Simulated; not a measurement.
# fcc Co(111) / fcc Al(111) interface, two mixed layers, 2x2: specific resistance

Aim: the specific resistance of the fcc Co(111) / fcc Al(111) interface, two mixed layers, 2x2. Experiment: current-perpendicular-to-plane resistances of sputtered multilayers at 4.2 K give 2AR* = 11.1 ± 0.02 fΩ m² and a spin-asymmetry γ = 0.05 (J. Bass, CPP magnetoresistance of magnetic multilayers: a critical review, arXiv:1511.07387 (2015), Table 13). Those interfaces are textured, rough and intermixed over some layers.

Calculated with an electronic-structure code; plane-wave DFT, PBE, PAW files, collinear spin; ballistic transport by layer matching (Landauer), zero bias.

## 1. The starting structure

The cell holds 72 atoms: 36 Co and 36 Al. Cell: a = 5.367 Å, b = 5.367 Å, c = 39.966 Å, α = 90.0°, β = 90.0°, γ = 120.0°. It derives from Co and Al. Regions: Co, 36 atoms (34 Co and 2 Al); Al, 36 atoms (2 Co and 34 Al). The structure's axis is c.

## 2. Transmission: mixed layers, first draw

Sputtered interfaces are intermixed. The two layers next to the interface are filled half and half at random in a 2×2 cell. Energies from -0.06 to 0.06 eV in steps of 0.04 eV are too few for the program's thermal sum, so it prints no conductance; for a metal the transmission near the Fermi level serves, at a fraction of the cost.

input.yaml

```yaml
crystal:
  lattice:
    - [5.3673385042, 0.0, 0.0]
    - [-2.6836692521, 4.6482514953, 0.0]
    - [0.0, 0.0, 39.966239671]
  atoms:
    - { symbol: Co, position: [0.0, 0.0, 0.025021118], spin: 2.0 }
    - { symbol: Co, position: [0.0, 0.5, 0.025021118], spin: 2.0 }
    - { symbol: Co, position: [0.5, 0.0, 0.025021118], spin: 2.0 }
    - { symbol: Co, position: [0.5, 0.5, 0.025021118], spin: 2.0 }
    - { symbol: Co, position: [0.1666666667, 0.3333333333, 0.0696095145], spin: 2.0 }
    - { symbol: Co, position: [0.1666666667, 0.8333333333, 0.0696095145], spin: 2.0 }
    - { symbol: Co, position: [0.6666666667, 0.3333333333, 0.0696095145], spin: 2.0 }
    - { symbol: Co, position: [0.6666666667, 0.8333333333, 0.0696095145], spin: 2.0 }
    - { symbol: Co, position: [0.3333333333, 0.1666666667, 0.1141979109], spin: 2.0 }
    - { symbol: Co, position: [0.3333333333, 0.6666666667, 0.1141979109], spin: 2.0 }
    - { symbol: Co, position: [0.8333333333, 0.1666666667, 0.1141979109], spin: 2.0 }
    - { symbol: Co, position: [0.8333333333, 0.6666666667, 0.1141979109], spin: 2.0 }
    - { symbol: Co, position: [0.0, 0.0, 0.1587863074], spin: 2.0 }
    - { symbol: Co, position: [0.0, 0.5, 0.1587863074], spin: 2.0 }
    - { symbol: Co, position: [0.5, 0.0, 0.1587863074], spin: 2.0 }
    - { symbol: Co, position: [0.5, 0.5, 0.1587863074], spin: 2.0 }
    - { symbol: Co, position: [0.1666666667, 0.3333333333, 0.2033747038], spin: 2.0 }
    - { symbol: Co, position: [0.1666666667, 0.8333333333, 0.2033747038], spin: 2.0 }
    - { symbol: Co, position: [0.6666666667, 0.3333333333, 0.2033747038], spin: 2.0 }
    - { symbol: Co, position: [0.6666666667, 0.8333333333, 0.2033747038], spin: 2.0 }
    - { symbol: Co, position: [0.3333333333, 0.1666666667, 0.2479631003], spin: 2.0 }
    - { symbol: Co, position: [0.3333333333, 0.6666666667, 0.2479631003], spin: 2.0 }
    - { symbol: Co, position: [0.8333333333, 0.1666666667, 0.2479631003], spin: 2.0 }
    - { symbol: Co, position: [0.8333333333, 0.6666666667, 0.2479631003], spin: 2.0 }
    - { symbol: Co, position: [0.0, 0.0, 0.2925514967], spin: 2.0 }
    - { symbol: Co, position: [0.0, 0.5, 0.2925514967], spin: 2.0 }
    - { symbol: Co, position: [0.5, 0.0, 0.2925514967], spin: 2.0 }
    - { symbol: Co, position: [0.5, 0.5, 0.2925514967], spin: 2.0 }
    - { symbol: Co, position: [0.1666666667, 0.3333333333, 0.3371398932], spin: 2.0 }
    - { symbol: Co, position: [0.1666666667, 0.8333333333, 0.3371398932], spin: 2.0 }
    - { symbol: Co, position: [0.6666666667, 0.3333333333, 0.3371398932], spin: 2.0 }
    - { symbol: Co, position: [0.6666666667, 0.8333333333, 0.3371398932], spin: 2.0 }
    - { symbol: Co, position: [0.3333333333, 0.1666666667, 0.3817282896], spin: 2.0 }
    - { symbol: Co, position: [0.3333333333, 0.6666666667, 0.3817282896], spin: 2.0 }
    - { symbol: Al, position: [0.8333333333, 0.1666666667, 0.3817282896] }
    - { symbol: Al, position: [0.8333333333, 0.6666666667, 0.3817282896] }
    - { symbol: Co, position: [0.0, 0.0, 0.4372838452], spin: 2.0 }
    - { symbol: Al, position: [0.0, 0.5, 0.4372838452] }
    - { symbol: Al, position: [0.5, 0.0, 0.4372838452] }
    - { symbol: Co, position: [0.5, 0.5, 0.4372838452], spin: 2.0 }
    - { symbol: Al, position: [0.1666666667, 0.3333333333, 0.5038065599] }
    - { symbol: Al, position: [0.1666666667, 0.8333333333, 0.5038065599] }
    - { symbol: Al, position: [0.6666666667, 0.3333333333, 0.5038065599] }
    - { symbol: Al, position: [0.6666666667, 0.8333333333, 0.5038065599] }
    - { symbol: Al, position: [0.3333333333, 0.1666666667, 0.5703292745] }
    - { symbol: Al, position: [0.3333333333, 0.6666666667, 0.5703292745] }
    - { symbol: Al, position: [0.8333333333, 0.1666666667, 0.5703292745] }
    - { symbol: Al, position: [0.8333333333, 0.6666666667, 0.5703292745] }
    - { symbol: Al, position: [0.0, 0.0, 0.6368519892] }
    - { symbol: Al, position: [0.0, 0.5, 0.6368519892] }
    - { symbol: Al, position: [0.5, 0.0, 0.6368519892] }
    - { symbol: Al, position: [0.5, 0.5, 0.6368519892] }
    - { symbol: Al, position: [0.1666666667, 0.3333333333, 0.7033747038] }
    - { symbol: Al, position: [0.1666666667, 0.8333333333, 0.7033747038] }
    - { symbol: Al, position: [0.6666666667, 0.3333333333, 0.7033747038] }
    - { symbol: Al, position: [0.6666666667, 0.8333333333, 0.7033747038] }
    - { symbol: Al, position: [0.3333333333, 0.1666666667, 0.7698974185] }
    - { symbol: Al, position: [0.3333333333, 0.6666666667, 0.7698974185] }
    - { symbol: Al, position: [0.8333333333, 0.1666666667, 0.7698974185] }
    - { symbol: Al, position: [0.8333333333, 0.6666666667, 0.7698974185] }
    - { symbol: Al, position: [0.0, 0.0, 0.8364201332] }
    - { symbol: Al, position: [0.0, 0.5, 0.8364201332] }
    - { symbol: Al, position: [0.5, 0.0, 0.8364201332] }
    - { symbol: Al, position: [0.5, 0.5, 0.8364201332] }
    - { symbol: Al, position: [0.1666666667, 0.3333333333, 0.9029428478] }
    - { symbol: Al, position: [0.1666666667, 0.8333333333, 0.9029428478] }
    - { symbol: Al, position: [0.6666666667, 0.3333333333, 0.9029428478] }
    - { symbol: Al, position: [0.6666666667, 0.8333333333, 0.9029428478] }
    - { symbol: Al, position: [0.3333333333, 0.1666666667, 0.9694655625] }
    - { symbol: Al, position: [0.3333333333, 0.6666666667, 0.9694655625] }
    - { symbol: Al, position: [0.8333333333, 0.1666666667, 0.9694655625] }
    - { symbol: Al, position: [0.8333333333, 0.6666666667, 0.9694655625] }
magnetization:
  spin_polarized: true
kpoints:
  mp_grid: { grid: [5, 5, 1] }
hamiltonian:
  xc: pbe
scf:
  occupations: { method: fermi_dirac, width: 0.1 }
output:
  transmission:
    leads: [[12, 16], [52, 56]]
    kmesh: [16, 16]
    e_range: [-0.06, 0.06]
    de: 0.04
  write_potential: true
  write_density: true
  volumetric_format: npy
  elf: true
```

Run with:

```console
$ dft run input.yaml --threads 8 --pin off --max-ram 15360MiB --backend cpu --events-out ev --progress --plain --runs-dir out
```

Numbers of over 12 decimals in the logs are rounded to 6 here.

The log of the run:

```text
Engine: dft, x86_64-unknown-linux-gnu
Pseudopotentials: kind: paw
Pseudopotential: Co, paw, valence charge 17, recommended cutoff 420 eV (normal), Co.paw
Pseudopotential: Al, paw, valence charge 3, recommended cutoff 420 eV (normal), Al.paw
Functional definition: PBE
  parameter kappa = 0.804
  parameter beta = 0.066725
  exchange = pbe_x(kappa = kappa, mu = beta*pi^2/3)
  correlation = pbe_c(beta = beta)
Crystal: 72 atoms, lattice volume = 997.107 Å³
Basis set: ecut = 420 eV, 19327 PW (Γ)
Bands: 476, of which v1, the nominal top of the filled ones, is band 360 counted from 1 (359 counted from 0)
Symmetry: 1 space group operations
Space group: P1 (ITA 1), of the structure as read, at distance tolerance 1.0e-4 Å
Magnetic group: BNS 1.1 (UNI 1), of the structure as read, at distance tolerance 1.0e-4 Å
k-points: 13 of 25 (time reversal used)
Non-local potential: Co, projectors of the file, l = 0: 3, l = 1: 2, l = 2: 3, l = 3: 1
Non-local potential: Al, projectors of the file, l = 0: 2, l = 1: 2, l = 2: 1
PAW form: soft (Blöchl's): semilocal exchange-correlation on the pseudo side does not see the compensation charge
PAW one-centre angular grid: Co, 590 points (default); XC on 64 Gauss nodes
PAW one-centre angular grid: Al, 110 points (default); XC on 64 Gauss nodes
Initial density: superposition of atomic densities (chi_scale 0.1, normalization cell)
Starting moments: Σ|m| = 72 μB on 36 of 72 sites
Initial wavefunctions: pseudopotential atomic-orbital guess
Functional: x = pbe(κ = 0.804, μ = 0.219515), c = pbe(β = 0.066725)
SCF iter   1: F=—  HF=-203880.851047 eV  |F-HF|=—  |Δ(HF+E_count)|=         —  Δρ=7.70e-2 (↑2.88e-2 ↓7.70e-2)  dr2=1.68e3  dr2_m=9.39e0  M=70.499 μB ∫|m|=72.823 μB  β_m=0.30  ethr=3.10e-3  ⟨swp⟩=12.3  Hψ=54041  notcnv=0  defer=715
Mixer restart at iter 1: flushing history
preconditioner: auto → Kerker (q_TF=auto, 2.584 Å⁻¹)  [metal: Δε(μ)=0.006 eV  Ē_g=5.841 eV  σ=0.100 eV  W_gap=0.01  n_scr=284 (ndim 8)  ℏωp=24.4 eV  f_vac=0.000  D(μ)=54.06/eV (n_scr^D=536)]
spin=Collinear: Kerker preconditioning applied to the charge; magnetization (m = ρ↑ − ρ↓) channel mixes plain (no charge-response kernel on spin).
SCF iter   2: F=—  HF=-203855.772776 eV  |F-HF|=—  |Δ(HF+E_count)|=    2.51e1  Δρ=2.35e-2 (↑2.13e-2 ↓2.35e-2)  dr2=2.29e2  dr2_m=3.35e0  M=66.253 μB ∫|m|=69.478 μB  β_m=0.34  ethr=3.10e-3  ⟨swp⟩=3.3  Hψ=19789  notcnv=0  defer=1028
SCF iter   3: F=—  HF=-203867.997486 eV  |F-HF|=—  |Δ(HF+E_count)|=    1.22e1  Δρ=1.75e-2 (↑1.25e-2 ↓1.75e-2)  dr2=1.43e1  dr2_m=1.17e0  M=61.912 μB ∫|m|=65.879 μB  β_m=0.48  ethr=3.10e-3  ⟨swp⟩=2.0  Hψ=13559  notcnv=0  defer=1128
SCF iter   4: F=—  HF=-203879.643416 eV  |F-HF|=—  |Δ(HF+E_count)|=    1.16e1  Δρ=2.30e-2 (↑7.74e-3 ↓2.30e-2)  dr2=1.32e2  dr2_m=1.25e0  M=57.535 μB ∫|m|=62.318 μB  β_m=0.52  ethr=1.99e-3  ⟨swp⟩=2.3  Hψ=13394  notcnv=0  defer=1136  recentre
SCF iter   5: F=—  HF=-203881.947617 eV  |F-HF|=—  |Δ(HF+E_count)|=    2.30e0  Δρ=1.06e-2 (↑5.25e-3 ↓1.06e-2)  dr2=3.42e1  dr2_m=2.63e-1  M=57.941 μB ∫|m|=62.676 μB  β_m=0.71  ethr=1.99e-3  ⟨swp⟩=2.0  Hψ=13453  notcnv=0  defer=1225
SCF iter   6: F=—  HF=-203883.676635 eV  |F-HF|=—  |Δ(HF+E_count)|=    1.73e0  Δρ=1.53e-2 (↑1.18e-2 ↓1.53e-2)  dr2=4.15e1  dr2_m=1.13e-1  M=57.137 μB ∫|m|=62.233 μB  β_m=0.50  ethr=1.99e-3  ⟨swp⟩=2.2  Hψ=20872  notcnv=0  defer=1239
SCF iter   7: F=—  HF=-203883.560563 eV  |F-HF|=—  |Δ(HF+E_count)|=   1.16e-1  Δρ=4.97e-3 (↑2.75e-3 ↓4.97e-3)  dr2=6.30e0  dr2_m=3.57e-2  M=57.409 μB ∫|m|=62.692 μB  β_m=0.53  ethr=1.99e-3  ⟨swp⟩=2.2  Hψ=14647  notcnv=0  defer=1240
SCF iter   8: F=—  HF=-203883.542679 eV  |F-HF|=—  |Δ(HF+E_count)|=   1.79e-2  Δρ=1.23e-3 (↑9.58e-4 ↓1.23e-3)  dr2=1.51e-1  dr2_m=8.70e-3  M=57.640 μB ∫|m|=62.975 μB  β_m=0.77  ethr=8.75e-4  ⟨swp⟩=1.6  Hψ=12761  notcnv=0  defer=1242
SCF iter   9: F=—  HF=-203883.547826 eV  |F-HF|=—  |Δ(HF+E_count)|=   5.15e-3  Δρ=2.74e-3 (↑1.27e-3 ↓2.74e-3)  dr2=4.68e-1  dr2_m=6.65e-3  M=57.719 μB ∫|m|=63.084 μB  β_m=0.77  ethr=2.09e-5  ⟨swp⟩=2.1  Hψ=22123  notcnv=0  defer=1231
[...]
SCF iter  15: F=—  HF=-203883.547542 eV  |F-HF|=—  |Δ(HF+E_count)|=   1.98e-5  Δρ=1.99e-5 (↑9.49e-6 ↓1.99e-5)  dr2=2.38e-5  dr2_m=7.44e-7  M=57.706 μB ∫|m|=63.064 μB  β_m=0.71  ethr=9.79e-8  ⟨swp⟩=1.9  Hψ=13130  notcnv=0  defer=1220
SCF iter  16: F=—  HF=-203883.547541 eV  |F-HF|=—  |Δ(HF+E_count)|=   7.90e-7  Δρ=1.34e-5 (↑7.16e-6 ↓1.34e-5)  dr2=9.79e-6  dr2_m=5.22e-7  M=57.706 μB ∫|m|=63.065 μB  β_m=0.79  ethr=3.30e-9  ⟨swp⟩=2.0  Hψ=16658  notcnv=0  defer=1220
SCF iter  17: F=—  HF=-203883.547541 eV  |F-HF|=—  |Δ(HF+E_count)|=   5.47e-7  Δρ=1.59e-5 (↑9.69e-6 ↓1.59e-5)  dr2=5.82e-6  dr2_m=1.75e-7  M=57.707 μB ∫|m|=63.066 μB  β_m=0.58  ethr=1.36e-9  ⟨swp⟩=2.0  Hψ=20996  notcnv=0  defer=1220
SCF iter  18: F=—  HF=-203883.547541 eV  |F-HF|=—  |Δ(HF+E_count)|=   2.33e-7  Δρ=4.52e-6 (↑2.97e-6 ↓4.52e-6)  dr2=6.60e-7  dr2_m=5.42e-8  M=57.707 μB ∫|m|=63.067 μB  β_m=0.69  ethr=8.08e-10  ⟨swp⟩=2.0  Hψ=21001  notcnv=0  defer=1220
SCF iter  19: F=—  HF=-203883.547541 eV  |F-HF|=—  |Δ(HF+E_count)|=   3.30e-8  Δρ=3.01e-6 (↑2.70e-6 ↓3.01e-6)  dr2=2.77e-7  dr2_m=7.85e-9  M=57.707 μB ∫|m|=63.066 μB  β_m=0.58  ethr=9.16e-11  ⟨swp⟩=2.1  Hψ=20261  notcnv=0  defer=1220
SCF iter  20: F=—  HF=-203883.547541 eV  |F-HF|=—  |Δ(HF+E_count)|=   2.28e-8  Δρ=1.85e-6 (↑9.76e-7 ↓1.85e-6)  dr2=1.44e-7  dr2_m=5.29e-9  M=57.707 μB ∫|m|=63.066 μB  β_m=0.52  ethr=3.84e-11  ⟨swp⟩=2.0  Hψ=20774  notcnv=0  defer=1220
SCF iter  21: F=—  HF=-203883.547541 eV  |F-HF|=—  |Δ(HF+E_count)|=   2.62e-9  Δρ=1.10e-6 (↑8.57e-7 ↓1.10e-6)  dr2=5.27e-8  dr2_m=1.06e-9  M=57.707 μB ∫|m|=63.066 μB  β_m=0.41  ethr=1.99e-11  ⟨swp⟩=1.8  Hψ=12764  notcnv=0  defer=1220
SCF iter  22: F=—  HF=-203883.547541 eV  |F-HF|=—  |Δ(HF+E_count)|=  4.37e-10  Δρ=2.05e-6 (↑4.41e-7 ↓2.05e-6)  dr2=1.25e-7  dr2_m=6.59e-9  M=57.707 μB ∫|m|=63.066 μB  β_m=0.70  ethr=7.32e-12  ⟨swp⟩=2.0  Hψ=17730  notcnv=0  defer=1220
SCF iter  23: F=—  HF=-203883.547541 eV  |F-HF|=—  |Δ(HF+E_count)|=   1.31e-9  Δρ=1.35e-6 (↑5.54e-7 ↓1.35e-6)  dr2=1.05e-7  dr2_m=1.63e-9  M=57.707 μB ∫|m|=63.067 μB  β_m=0.64  ethr=7.32e-12  ⟨swp⟩=1.1  Hψ=12378  notcnv=0  defer=1220
SCF iter  24: F=-203883.547541 eV  HF=-203883.547541 eV  |F-HF|=3.65e-8  |Δ(HF+E_count)|=   1.08e-9  Δρ=8.94e-7 (↑2.36e-7 ↓8.94e-7)  dr2=3.75e-8  dr2_m=1.02e-9  M=57.707 μB ∫|m|=63.066 μB  ethr=7.32e-12  ⟨swp⟩=29.7  Hψ=41762  notcnv=0
SCF 1 converged in 24 iterations: F = -203883.547541 eV  dr2 = 3.75e-8
  greatest PAW one-centre occupation: 1.001 electrons in one spin orbital (limit 2), on the Co atom at site 20 (counted from 0), in its partial waves of l = 1
transmission: 921 of 9100 steps passed
transmission: 1830 of 9100 steps passed
[...]
transmission: 9100 of 9100 steps passed
SCF converged after 24 iterations
Magnetization: 57.7070 μB (388.8535 up, 331.1465 down)
Absolute magnetization: 63.0803 μB (∫|ρ↑−ρ↓|, with the PAW one-centre terms)
Spin contamination: 1.7356 ħ² per cell (⟨S²⟩ above its minimum at these occupations)
Per-site moments (μB) at R_I (Å): [(1.573490, 0.974088), (1.572651, 0.974088), (1.573551, 0.974088), (1.574476, 0.974088), (1.811376, 0.974088), (1.809580, 0.974088), (1.806639, 0.974088), (1.808362, 0.974088), (1.779258, 0.974088), (1.779103, 0.974088), (1.780221, 0.974088), (1.780689, 0.974088), (1.791021, 0.974088), (1.789465, 0.974088), (1.785422, 0.974088), (1.787149, 0.974088), (1.779706, 0.974088), (1.783427,  [...]
Free energy (F): -203883.547541 eV
Harris-Foulkes:  -203883.547541 eV  (|F-HF|=3.65e-8)
Internal energy: -203881.334028 eV  (E = F + TS)
E sigma→0 (E₀):  -203882.440785 eV
Entropy (-TS):   -2.213513 eV (-30.743 meV/atom)
Fermi energy:    11.992821 eV
--- Per-component energies (eV) ---
  E_band       = -12142.804907
  E_kinetic    = 17155.487925
  E_local      = -2515091.512254  (includes V_loc(G=0)·N_el)
  E_nonlocal   = 16771.145111
  E_hartree    = 1247608.244571
  E_xc         = -7147.004027
  E_vxc        = -8418.365561  (∫ρ·V_xc dr)
  E_paw        = -71403.682126  (= ΣΔE_a)
  E_vpaw       = -17775.795301  (= ΣTr[D̂ρ^β])
  E_aug_tail   = 0.002841  (compensation charges beyond the density's cutoff)
  E_ewald      = 1108225.983931
  E_smearing   = -2.213513  (= −TS)
  E_closure    = -0.000000  (closes the sum)
  Σ components = -203883.547541   (vs F -203883.547541, Δ=0.00e0)
--- Band table (eV; the first three rows and the last of 26) ---
  k-point 0 ↑: bands = [... 356 lower, 10.8084, 10.8130, 10.8237, 10.8474, 10.8572, 10.8690, 10.9014, 10.9142, ... 112 higher]
  k-point 1 ↑: bands = [... 356 lower, 10.8211, 10.8366, 10.8457, 10.8507, 10.8654, 10.8969, 10.9113, 10.9478, ... 112 higher]
  k-point 2 ↑: bands = [... 356 lower, 10.8598, 10.8733, 10.8757, 10.8877, 10.9248, 10.9600, 10.9809, 11.0279, ... 112 higher]
  k-point 12 ↓: bands = [... 356 lower, 12.4889, 12.5021, 12.5257, 12.5294, 12.5382, 12.5414, 12.5553, 12.5877, ... 112 higher]
--- Transmission ---
  basis      : 211 plane waves across, 35 finite elements along
  points     : 130, standing for a mesh of 16 x 16
  energies   : 4 from -0.060000 to 0.060000 eV about the Fermi level, 0.040000 eV apart; the leads are filled to 0.000000 eV, and channels, transmission and decay are at -0.020000 eV
  crystal 0  : Co4, at the sites [12, 16], period 1.7820 Å, over 14.26 Å; its Hamiltonian steps by up to 8.5 meV
    offset         : up to 0.0000 Å between an atom of the period and one for which it stands
    channels       : 3.250000e0 up, 9.023438e0 down
    conductance    : none, the energies end too early or step too widely for 300 K: set another output.transmission.e_range or a lower de, or, where they end at an eighth of basis.ecutwfc, a higher one
  crystal 1  : Al4, at the sites [52, 56], period 2.6587 Å, over 21.27 Å; its Hamiltonian steps by up to 10.9 meV
    offset         : up to 0.0000 Å between an atom of the period and one for which it stands
    channels       : 4.527344e0 up, 4.527344e0 down
    conductance    : none, the energies end too early or step too widely for 300 K: set another output.transmission.e_range or a lower de, or, where they end at an eighth of basis.ecutwfc, a higher one
  junction   : crystal 0 to crystal 1, 7.93 to 27.48 Å
    transmission   : 2.253232e0 up, 2.157509e0 down
    conductance    : none, the energies end too early or step too widely for 300 K: set another output.transmission.e_range or a lower de, or, where they end at an eighth of basis.ecutwfc, a higher one
```

Wall time 23 min (8 threads of AMD EPYC 7B13 (Zen 3), shared host); peak memory 9.2 GiB; 2.7 h of CPU time.

Reading the cycles: dr2 is the Hartree energy of the density residual (eV), the measure of convergence; HF is the Harris–Foulkes estimate of the energy, which meets the free energy F at convergence.

This step gave:

- free energy: -203883.5475 eV
- energy at zero smearing: -203882.4408 eV
- Fermi energy: 11.99 eV
- magnetization: 57.71 μB
- absolute magnetization: 63.08 μB
- cell area: 24.95 Å²
- transmission, spin up: 2.253
- transmission, spin down: 2.158
- open channels, spin up: 3.25
- open channels, upper lead, spin up: 4.527
- open channels, spin down: 9.023
- open channels, upper lead, spin down: 4.527
- step of the lead's potential: 8.5 meV
- step of the upper lead's potential: 10.9 meV

Per spin. The transmission, zone mean by energy, zero at the Fermi level:

| energy (eV) | T up | T down |
| --- | --- | --- |
| -0.0600 | 2.23 | 2.13 |
| -0.0200 | 2.25 | 2.16 |
| 0.0200 | 2.27 | 2.13 |
| 0.0600 | 2.30 | 2.12 |

Per spin. The open channels, zone mean by energy, zero at the Fermi level:

| energy (eV) | lead up | upper lead up | lead down | upper lead down |
| --- | --- | --- | --- | --- |
| -0.0600 | 3.25 | 4.62 | 8.89 | 4.62 |
| -0.0200 | 3.25 | 4.53 | 9.02 | 4.53 |
| 0.0200 | 3.25 | 4.56 | 8.95 | 4.57 |
| 0.0600 | 3.30 | 4.64 | 8.67 | 4.64 |

Transmission over k1 and k2. At -0.0200 eV from the Fermi level (the log's summary may quote the solved energy on the other side of it), spin up.

Ten even steps from '0' (0.79) to '9' (3.15):
```
6666677797766666
6576667797776666
6667666686676666
6776365645666666
6676637645566666
5666664245456655
6665562230555566
5678455222554876
6665555032265566
5556654542466666
6666665546736676
6666666546563677
6666676686666766
6666677797766675
6666667797776666
5566667797766665
```
Columns: k1 (b1) from -0.5 to 0.438; rows upwards: k2 (b2) from -0.5 to 0.438.

Open channels over k1 and k2. At -0.0200 eV from the Fermi level (the log's summary may quote the solved energy on the other side of it), spin up.

Ten even steps from '0' (3.00) to '9' (4.00):
```
0900000090000000
0090000090000000
0009000090000000
0000900090000000
0000099990000000
0000099999000000
0000099999900000
9999999999999999
0000009999990000
0000000999990000
0000000099990000
0000000090009000
0000000090000900
0000000090000090
0000000090000009
9000000090000000
```
Columns: k1 (b1) from -0.5 to 0.438; rows upwards: k2 (b2) from -0.5 to 0.438.

Transmission over k1 and k2. At -0.0200 eV from the Fermi level (the log's summary may quote the solved energy on the other side of it), spin down.

Ten even steps from '_' (1.30) to '@' (2.96):
```
--::..__==**--++++==--..__..==--
==--==----****++##==--==::--::++
--::--##****##****====--..::::::
==****++::**%%##++****%%**--..--
--##@@@@**--####==**##@@%%++::--
..--%%@@@@##**++==**@@##%%++::..
::..**%%@@@@**##****%%%%%%##--::
..::++####%%%%%%%%%%%%%%####++::
::::--##%%%%%%****##**@@@@%%**..
....::++%%##@@**==++**##@@@@%%--
----::++%%@@##**==####--**@@@@##
==--..--**%%****++##%%**::++****
--::::::..--====****##****##--::
==++::--::==--==##++****----==--
----==..__..--==++++--**==__..::
..::::__--..--::::::--..--__::::
```
Columns: k1 (b1) from -0.5 to 0.438; rows upwards: k2 (b2) from -0.5 to 0.438.

(Part 1 of 2 ends here.)

[Logs are printed without paths, hosts, clocks, repeated set-up lines and the standing remarks that a program may print on its own settings, such as how far it seeks lower states.]

[Hosts, paths, dates, database ids (printed as entryN), source tags and the programs' standing remarks are cut or masked in the printed files.]
